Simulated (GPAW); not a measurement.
# Li K-edge XANES of Li2S (P6_3/mmc), part 2 of 3

Aim: the near-edge shape at the Li K edge of Li2S (P6_3/mmc), and what the core hole does to it.

GPAW 26.7.0; X-ray absorption from dipole matrix elements to empty bands, plane-wave PAW LDA.

So far. Step 2 (Ground state of the crystal): The mesh shows a gap of 3.09 eV, so the hole is first treated in a charged cell, without the excited electron. Step 3 (Spectrum without a core hole, Li atom 3): Main maxima below 24 eV (height): 1.0 eV (0.67), 4.2 eV (1.51), 7.9 eV (1.08) and 10.7 eV (1.26). A K edge sees empty p states on the absorber.

## (5) Spectrum with FCH, Li atom 3

The holes are 6.8 Å apart. In GPAW the data set carries the hole's charge, so charge=0 means a charged cell and charge=-1 a neutral one. The excited electron is left out and a uniform background balances the charge. After the field has converged, empty bands are computed with the density fixed and the dipole matrix elements are summed.

Input file xas.py:

```python
import numpy as np
from ase import Atoms
from ase.parallel import parprint, paropen
from gpaw import GPAW, PW, FermiDirac, Mixer, MixerDif, setup_paths
from gpaw.test import gen
setup_paths.insert(0, '.')
gen('Li', name='fch1s', xcname='LDA', corehole=(1, 0, 1), write_xml=True)
from gpaw.mpi import world
world.barrier()

atoms = Atoms('S6Li12',
    cell=[[0, 6.80576801, 0],
     [-5.89396799, 3.40288401, 0],
     [0, 0, 7.107135]],
    scaled_positions=[[0.33333333, 0.66666667, 0.75],
     [0.66666667, 0, 0.75],
     [0, 0.33333333, 0.75],
     [0.33333333, 0, 0.25],
     [0.66666667, 0.33333333, 0.25],
     [0, 0.66666667, 0.25],
     [0.33333333, 0, 0.592125],
     [0.66666667, 0.33333333, 0.592125],
     [0, 0.66666667, 0.592125],
     [0.33333333, 0, 0.907875],
     [0.66666667, 0.33333333, 0.907875],
     [0, 0.66666667, 0.907875],
     [0.33333333, 0.66666667, 0.407875],
     [0.66666667, 0, 0.407875],
     [0, 0.33333333, 0.407875],
     [0.33333333, 0.66666667, 0.092125],
     [0.66666667, 0, 0.092125],
     [0, 0.33333333, 0.092125]],
    pbc=True)
atoms.calc = calc = GPAW(legacy_gpaw=True, mode=PW(500, force_complex_dtype=True), xc='LDA', setups={6: 'fch1s'},
    kpts={'size': (3, 3, 2), 'gamma': True}, occupations=FermiDirac(0.02),
    charge=0, mixer=Mixer(0.1, 5, 50), maxiter=150,
    convergence={'density': 0.0001, 'eigenstates': 1e-6}, txt='scf.txt')
energy = atoms.get_potential_energy() + calc.get_reference_energy()
ef = calc.get_fermi_level()
out = dict(energy=energy, fermi=ef, forces=atoms.get_forces().tolist())
parprint(f'all-electron energy {energy:.4f} eV, Fermi level {ef:.4f} eV')
ev = np.array([[calc.get_eigenvalues(k, s) for k in range(len(calc.get_ibz_k_points()))] for s in range(calc.get_number_of_spins())])
out['homo'], out['lumo'], out['counts'] = ev[ev < ef].max(), ev[ev > ef].min(), sorted(set((ev < ef).sum((0, 2)).tolist()))
out['filled'] = (ev[:, 0] < ef).sum(1).tolist()

from ase.units import Ha
from gpaw.xas import dipole_matrix_elements
nb = int(calc.get_number_of_electrons() / 2) + 172
top, nb = nb, nb + 8 + nb // 12
nscf = calc.fixed_density(kpts={'size': (3, 3, 3), 'gamma': True}, nbands=nb,
    convergence={'bands': top, 'eigenstates': 5e-3}, maxiter=60, txt='nscf.txt')
cell = atoms.cell.array
ops = [cell.T @ U.T @ np.linalg.inv(cell.T) for U in nscf.wfs.kd.symmetry.op_scc]
filled = [24]  # bands filled in the ground state, by spin
E = np.arange(-6, 34, 0.1)
fwhm = np.interp(E, [4, 25], [0.9, 3.5])
Y, X, zero, highest = 0, 0, 1e9, 1e9
for spin in range(nscf.get_number_of_spins()):
    wfs = nscf.wfs
    mine = wfs.bd.get_slice()  # this rank's bands
    A = dipole_matrix_elements(wfs.setups[6])
    eps = np.zeros((wfs.kd.nibzkpts, nb))
    d = np.zeros((3, A.shape[1], wfs.kd.nibzkpts, nb), complex)
    for kpt in wfs.kpt_u:
        if kpt.s == spin and 6 in kpt.P_ani:
            eps[kpt.k, mine] = kpt.eps_n * Ha
            d[:, :, kpt.k, mine] = (kpt.weight * wfs.nspins / 2) ** 0.5 * np.inner(A, kpt.P_ani[6])
    world.sum(eps)
    world.sum(d)
    T = np.einsum('amkn,bmkn->abkn', d, d.conj()).real
    T = sum(np.einsum('ai,ijkn,bj->abkn', R, T, R) for R in ops) / len(ops)
    empty = np.ones_like(eps, bool) & (np.arange(nb) >= filled[spin])
    zero, highest = min(zero, eps[empty].min()), min(highest, eps[:, top - 1].min())
    lines = [(eps, T, empty)] if spin == 0 else lines + [(eps, T, empty)]
for eps, T, empty in lines:
    f = np.einsum('aakn->akn', T).reshape(3, -1)
    x = eps.ravel() - zero
    w = np.interp(x, E, fwhm) / 2.35482
    g = np.exp(-0.5 * ((E[:, None] - x) / w) ** 2) / (w * (2 * np.pi) ** 0.5)
    Y = Y + (f * empty.ravel()) @ g.T
    X = X + (f * ~empty.ravel()) @ g.T
out.update(E=E.round(2).tolist(), xas=Y.tolist(), xes=X.tolist(), zero=zero, valid=highest - zero, nk=len(eps), nb=nb)
for i in range(0, len(E), 10):
    parprint(f'{E[i]:7.2f}', *(f'{v:10.3e}' for v in Y[:, i]))
import json
with paropen('out.json', 'w') as f:
    json.dump(out, f)
```

Run with:

```
$ OMP_NUM_THREADS=1 mpirun -n 4 gpaw python xas.py
```

Numbers of over 12 decimals in the logs are rounded to 6 here.

What it wrote:

```text
Input parameters:
  convergence: {density: 0.0001,
                eigenstates: 1e-06}
  kpts: {gamma: True,
         size: (3, 3, 2)}
  maxiter: 150
  mixer: {backend: pulay,
          beta: 0.1,
          method: separate,
          nmaxold: 5,
          weight: 50}
  mode: {ecut: 500.0,
         force_complex_dtype: True,
         name: pw}
  occupations: {fixmagmom: False,
                name: fermi-dirac,
                width: 0.02}
  setups: {6: fch1s}

Initialize ...

[... PAW data sets ...]

Reference energy: -67275.420612  # eV

Spin-paired calculation

[... convergence settings ...]
Symmetries present (total): 1
  [... symmetry matrices ...]

18 k-points: 3 x 3 x 2 Monkhorst-Pack grid + [0.000000,0.000000,1/4]
10 k-points in the irreducible part of the Brillouin zone
       k-points in crystal coordinates                weights
   0:     0.00000000    0.00000000    0.00000000          1/18
   1:     0.00000000    0.00000000    0.50000000          1/18
   2:     0.00000000    0.33333333    0.00000000          2/18
   3:     0.00000000    0.33333333    0.50000000          2/18
   4:     0.33333333   -0.33333333    0.00000000          2/18
   5:     0.33333333   -0.33333333    0.50000000          2/18
   6:     0.33333333    0.00000000    0.00000000          2/18
   7:     0.33333333    0.00000000    0.50000000          2/18
   8:     0.33333333    0.33333333    0.00000000          2/18
   9:     0.33333333    0.33333333    0.50000000          2/18

Wave functions: Plane wave expansion
  Cutoff energy: 500.000 eV
  Number of coefficients (min, max): 7225, 7298
  Pulay-stress correction: 0.000000 eV/Ang^3 (de/decut=0.000000)
  Using FFTW library
  Wavefunction extrapolation:
    Improved wavefunction reuse through dual PAW basis

Occupation numbers: Fermi-Dirac:
  width: 0.0200  # eV

Eigensolver
   Davidson(niter=2)

Densities:
  Coarse grid: 36*36*40 grid
  Fine grid: 72*72*80 grid
  Total Charge: 1.000000

Density mixing:
  Method: separate
  Backend: pulay
  Linear mixing parameter: 0.1
  old densities: 5
  Width of damping distribution: 1.1
  Damping of long wavelength oscillations: 50

[... Hamiltonian set-up ...]
Number of atoms: 18
Number of atomic orbitals: 72
Number of bands in calculation: 33
Number of valence electrons: 48
Bands to converge: occupied

... initialized

Initializing position-dependent things.

Density initialized from atomic densities
Creating initial wave functions:
  33 bands from LCAO basis set

              Li

        Li    Li Li

        Li  S    Li
         Li   S   Li

        SLi Li   SLi

            Li

Atomic positions and initial magnetic moments

Positions:
   0 S     -3.929312    4.537179    5.330351    ( 0.0000,  0.0000,  0.0000)
   1 S      0.000000    4.537179    5.330351    ( 0.0000,  0.0000,  0.0000)
   2 S     -1.964656    1.134295    5.330351    ( 0.0000,  0.0000,  0.0000)
   3 S      0.000000    2.268589    1.776784    ( 0.0000,  0.0000,  0.0000)
   4 S     -1.964656    5.671473    1.776784    ( 0.0000,  0.0000,  0.0000)
   5 S     -3.929312    2.268589    1.776784    ( 0.0000,  0.0000,  0.0000)
   6 Li     0.000000    2.268589    4.208312    ( 0.0000,  0.0000,  0.0000)
[...]
15 Li    -3.929312    4.537179    0.654745    ( 0.0000,  0.0000,  0.0000)
  16 Li     0.000000    4.537179    0.654745    ( 0.0000,  0.0000,  0.0000)
  17 Li    -1.964656    1.134295    0.654745    ( 0.0000,  0.0000,  0.0000)

Unit cell:
           periodic     x           y           z      points  spacing
  1. axis:    yes    0.000000    6.805768    0.000000    36     0.1637
  2. axis:    yes   -5.893968    3.402884    0.000000    36     0.1637
  3. axis:    yes    0.000000    0.000000    7.107135    40     0.1777

  Lengths:   6.805768   6.805768   7.107135
  Angles:   90.000000  90.000000  60.000000

Effective grid spacing dv^(1/3) = 0.1765

iter:   1   -89.288681
iter:   2   -88.126493   -1.71  -0.87
iter:   3   -87.182258   -1.49  -0.95
iter:   4   -87.091401   -2.81  -1.16
iter:   5   -87.090663   -2.34  -1.31
iter:   6   -87.076131c  -2.76  -1.84
iter:   7   -87.062575   -3.30  -2.03
iter:   8   -87.062001c  -4.22  -2.41
iter:   9   -87.061527c  -4.30  -2.50
iter:  10   -87.061323c  -4.90  -2.88
iter:  11   -87.061273c  -5.98  -3.02
iter:  12   -87.061263c  -5.42  -3.10
iter:  13   -87.061236c  -6.09c -3.32
iter:  14   -87.061234c  -7.43c -3.64
iter:  15   -87.061232c  -6.88c -3.76
iter:  16   -87.061231c  -7.58c -4.21c

Converged after 16 iterations.

Dipole moment: (-0.000000, -0.136120, 0.465575) |e|*Ang

Energy contributions relative to reference atoms: (reference = -67275.420612)

Kinetic:        +53.853304
Potential:      -67.979016
External:        +0.000000
XC:             -73.157040
Entropy (-ST):   -0.000000
Local:           +0.221521
SIC:             +0.000000
--------------------------
Free energy:    -87.061231
Extrapolated:   -87.061231

Showing only first 2 kpts
 Kpt  Band  Eigenvalues  Occupancy
  0    22      1.67826    2.00000
  0    23      1.67826    2.00000
  0    24      4.22133    0.00000
  0    25      4.22133    0.00000

  1    22      1.57826    2.00000
  1    23      1.57826    2.00000
  1    24      5.25057    0.00000
[...]
Fermi level: 2.64100

Gap: 2.543 eV
Transition (v -> c):
  (s=0, k=0, n=23, [0.00, 0.00, 0.00]) -> (s=0, k=0, n=24, [0.00, 0.00, 0.00])
No difference between direct/indirect transitions

Forces in eV/Ang:
  0 S    -0.94822    0.54746   -0.63307
  1 S     0.00000   -1.09491   -0.63307
  2 S     0.94822    0.54746   -0.63307
  3 S    -0.00000   -0.00000    1.63414
  4 S     0.00000   -0.00000   -0.06452
  5 S    -0.00000   -0.00000   -0.06452
  6 Li   -0.00000   -0.00000    0.01770
[...]
15 Li    0.12232   -0.07062    0.18977
 16 Li   -0.00000    0.14124    0.18977
 17 Li   -0.12232   -0.07062    0.18977
Scalar-relativistic atomic LDA calculation for Li (Lithium, Z=3)
Core hole in 1s state (1s occupation: 1.0)
300 radial gridpoints.
|------------------------------------------------|
|------------------------------------------------|
[... the atom generator's iteration count ...]

Energy contributions:
-------------------------
Kinetic:       +4.802428
XC:            -0.868730
Potential:     -8.792701
-------------------------
Total:         -4.859003

state      eigenvalue         ekin         rmax
-----------------------------------------------
1s^1.0 :    -3.111117     4.172383        0.342
2s^1.0 :    -0.451969     0.630045        2.146
2p^0.0 :    -0.373048     0.566752        1.896
-----------------------------------------------
(units: Bohr and Hartree)

Generating PAW setup
Kinetic energy of the core from tauc = 4.172937
Cutoffs:
rc(s)=2.000
rc(p)=2.000
rc(d)=2.000
rc(vbar)=1.800
rc(comp)=2.000
rc(nct)=2.000

Kinetic energy of the core states: 4.172383
Charge: 1.0
Core electrons: 1.0
Valence electrons: 1.0
Pseudo-core charge: 0.040575
Shape function alpha=2.500
Pseudo-electron charge 1.068451
state    eigenvalue         norm
--------------------------------
2s(1) :    -0.451969     1.027876
*s    :     0.548031
2p(0) :    -0.373048     0.945113
*p    :     0.626952
*d    :     0.000000
--------------------------------

Diagonalizing with gridspacing h=0.050

state   all-electron     PAW
-------------------------------
2s:      -0.451969    -0.451984
2p:      -0.373048    -0.373160
*d:                   -0.093511
*f:                   -0.020693
-------------------------------
all-electron energy -67362.4818 eV, Fermi level 2.6410 eV
[...]
31.00  1.087e-03  1.087e-03  8.399e-04
  32.00  1.141e-03  1.141e-03  8.723e-04
  33.00  1.175e-03  1.173e-03  9.354e-04
```

It took 1.9 min on 4 MPI ranks of Intel Xeon Platinum 8488C (Sapphire Rapids), shared host; peak memory 0.49 GiB; 7.5 min of CPU time.

The Li K spectrum, Li atom 3, full core hole (charged cell) (energy from the lowest empty level; intensity scaled to a mean of 1 over the first 20 eV; polarised curves are means over the symmetry-equivalent atoms):

```csv
E (eV),isotropic,ε ⊥ c,ε ∥ c
-2.0,0.00,0.00,0.00
-1.5,0.00,0.00,0.00
-1.0,0.00,0.00,0.00
-0.5,0.04,0.05,0.02
0.0,0.45,0.47,0.39
0.5,2.04,2.31,1.49
1.0,3.11,3.44,2.47
1.5,2.28,1.77,3.28
2.0,1.61,1.17,2.50
2.5,1.71,1.70,1.71
3.0,1.74,1.99,1.22
3.5,1.50,1.69,1.10
4.0,0.99,1.07,0.85
4.5,0.92,0.97,0.82
5.0,0.81,0.90,0.62
5.5,0.65,0.71,0.54
6.0,0.65,0.66,0.63
6.5,0.84,0.86,0.80
7.0,0.97,0.97,0.97
7.5,0.92,0.88,1.00
8.0,0.89,0.88,0.91
8.5,0.95,1.02,0.82
9.0,1.02,1.12,0.81
9.5,1.03,1.11,0.87
10.0,0.99,1.00,0.96
10.5,0.92,0.88,0.99
11.0,0.86,0.81,0.96
11.5,0.84,0.79,0.96
12.0,0.84,0.77,0.98
12.5,0.81,0.73,0.95
13.0,0.76,0.72,0.84
13.5,0.74,0.75,0.72
14.0,0.74,0.78,0.65
14.5,0.73,0.79,0.62
15.0,0.71,0.77,0.58
15.5,0.68,0.73,0.56
16.0,0.66,0.70,0.57
16.5,0.65,0.68,0.61
17.0,0.66,0.65,0.68
17.5,0.66,0.62,0.76
18.0,0.66,0.56,0.85
18.5,0.64,0.50,0.90
19.0,0.60,0.45,0.91
19.5,0.56,0.42,0.85
20.0,0.53,0.41,0.75
20.5,0.49,0.42,0.63
21.0,0.46,0.43,0.51
21.5,0.43,0.44,0.42
22.0,0.41,0.44,0.36
22.5,0.40,0.43,0.33
23.0,0.39,0.42,0.32
23.5,0.38,0.42,0.32
24.0,0.39,0.41,0.33
24.5,0.39,0.41,0.34
25.0,0.38,0.40,0.34
25.5,0.37,0.39,0.34
26.0,0.35,0.37,0.32
26.5,0.33,0.35,0.30
27.0,0.32,0.33,0.28
27.5,0.30,0.31,0.27
28.0,0.29,0.30,0.26
28.5,0.28,0.30,0.26
29.0,0.28,0.30,0.26
29.5,0.29,0.31,0.26
30.0,0.30,0.32,0.26
30.5,0.31,0.33,0.26
```

Main maxima below 24 eV (height): 1.0 eV (3.11), 3.0 eV (1.74), 7.0 eV (0.97) and 9.4 eV (1.03). 

The hole costs E(hole) − E(ground) = 54.54 eV, and the lowest empty level of the hole cell on the spectrum's mesh lies at 4.22 eV, which puts the zero at 58.76 eV. One term is added: -3.34 eV, since the hole is spin-paired here and a spin-polarised one costs that much less in the free atom (computed apart). The photon energy is then 55.42 eV. The tabulated edge of the element is 54.7 eV. The functional and the charged cell's background leave an error in such absolute values: in the free atom LDA prices this hole 1.0 eV below PBE (computed apart), and PBE is itself good to a few eV.

## (6) Spectrum with HCH, Li atom 3

The holes are 6.8 Å apart. The data set carries half a charge, which charge=0 leaves uncompensated but for the background. Half a hole is Slater's transition state, a compromise that weakens the attraction. After the field has converged, empty bands are computed with the density fixed and the dipole matrix elements are summed.

Changed against the first core-hole run: core hole from full to half.

Changes to xas.py since step 5:

```diff
@@ -6,3 +6,3 @@
 setup_paths.insert(0, '.')
-gen('Li', name='fch1s', xcname='LDA', corehole=(1, 0, 1), write_xml=True)
+gen('Li', name='hch1s', xcname='LDA', corehole=(1, 0, 0.5), write_xml=True)
 from gpaw.mpi import world
@@ -33,3 +33,3 @@
     pbc=True)
-atoms.calc = calc = GPAW(legacy_gpaw=True, mode=PW(500, force_complex_dtype=True), xc='LDA', setups={6: 'fch1s'},
+atoms.calc = calc = GPAW(legacy_gpaw=True, mode=PW(500, force_complex_dtype=True), xc='LDA', setups={6: 'hch1s'},
     kpts={'size': (3, 3, 2), 'gamma': True}, occupations=FermiDirac(0.02),
```

What it wrote:

```text
Input parameters:
  convergence: {density: 0.0001,
                eigenstates: 1e-06}
  kpts: {gamma: True,
         size: (3, 3, 2)}
  maxiter: 150
  mixer: {backend: pulay,
          beta: 0.1,
          method: separate,
          nmaxold: 5,
          weight: 50}
  mode: {ecut: 500.0,
         force_complex_dtype: True,
         name: pw}
  occupations: {fixmagmom: False,
                name: fermi-dirac,
[...]
*p    :     0.824369
*d    :     0.000000
--------------------------------

Diagonalizing with gridspacing h=0.050

state   all-electron     PAW
-------------------------------
2s:      -0.257231    -0.257224
2p:      -0.175631    -0.175668
*d:                   -0.021916
*f:                    0.024672
-------------------------------
all-electron energy -67392.8004 eV, Fermi level 2.7243 eV
[...]
32.00  1.203e-03  1.203e-03  9.262e-04
  33.00  1.226e-03  1.226e-03  9.879e-04
[key lines of the parts left out:]
Converged after 14 iterations.
Dipole moment: (-0.000000, -0.081452, 0.229523) |e|*Ang
Free energy:    -79.479086
Fermi level: 2.72428
```

Wall time 89 s (4 MPI ranks); peak memory 0.49 GiB.

```csv
E (eV),first run,this run
-2.0,0.00,0.00
-1.0,0.00,0.00
0.0,0.45,0.11
1.0,3.11,1.25
2.0,1.61,0.97
3.0,1.74,1.94
4.0,0.99,1.36
5.0,0.81,1.08
6.0,0.65,0.71
7.0,0.97,1.00
8.0,0.89,0.88
9.0,1.02,1.08
10.0,0.99,1.20
11.0,0.86,1.00
12.0,0.84,0.97
13.0,0.76,0.98
14.0,0.74,0.93
15.0,0.71,0.90
16.0,0.66,0.83
17.0,0.66,0.81
18.0,0.66,0.79
19.0,0.60,0.76
20.0,0.53,0.72
21.0,0.46,0.64
22.0,0.41,0.55
23.0,0.39,0.49
24.0,0.39,0.47
25.0,0.38,0.46
26.0,0.35,0.42
27.0,0.32,0.37
28.0,0.29,0.32
29.0,0.28,0.30
30.0,0.30,0.30
```

The scaled spectrum changes by 40 % r.m.s. Another feature, at 2.9 eV (1.95), becomes the highest below 16 eV; the one at 1.0 eV (3.11) is now at 1.2 eV (1.33).

(Continued in part 3 of 3.)

[Banner, clock and machine lines of the logs are left out without a mark of their own.]

[Logs are printed without paths, hosts, clocks, repeated set-up lines and the standing remarks that a program may print on its own settings, such as how far it seeks lower states.]

[Hosts, paths, dates, database ids (printed as entryN), source tags and the programs' standing remarks are cut or masked in the printed files.]

[Lists of maxima count a maximum above −3 eV only where it reaches 4 % of the highest in the window and stands out from its surroundings by 2 % of it (1.5 % where it reaches 55 %); shoulders and weaker maxima are passed over, and of the rest the first, up to two pre-edge ones and the few strongest are named.]
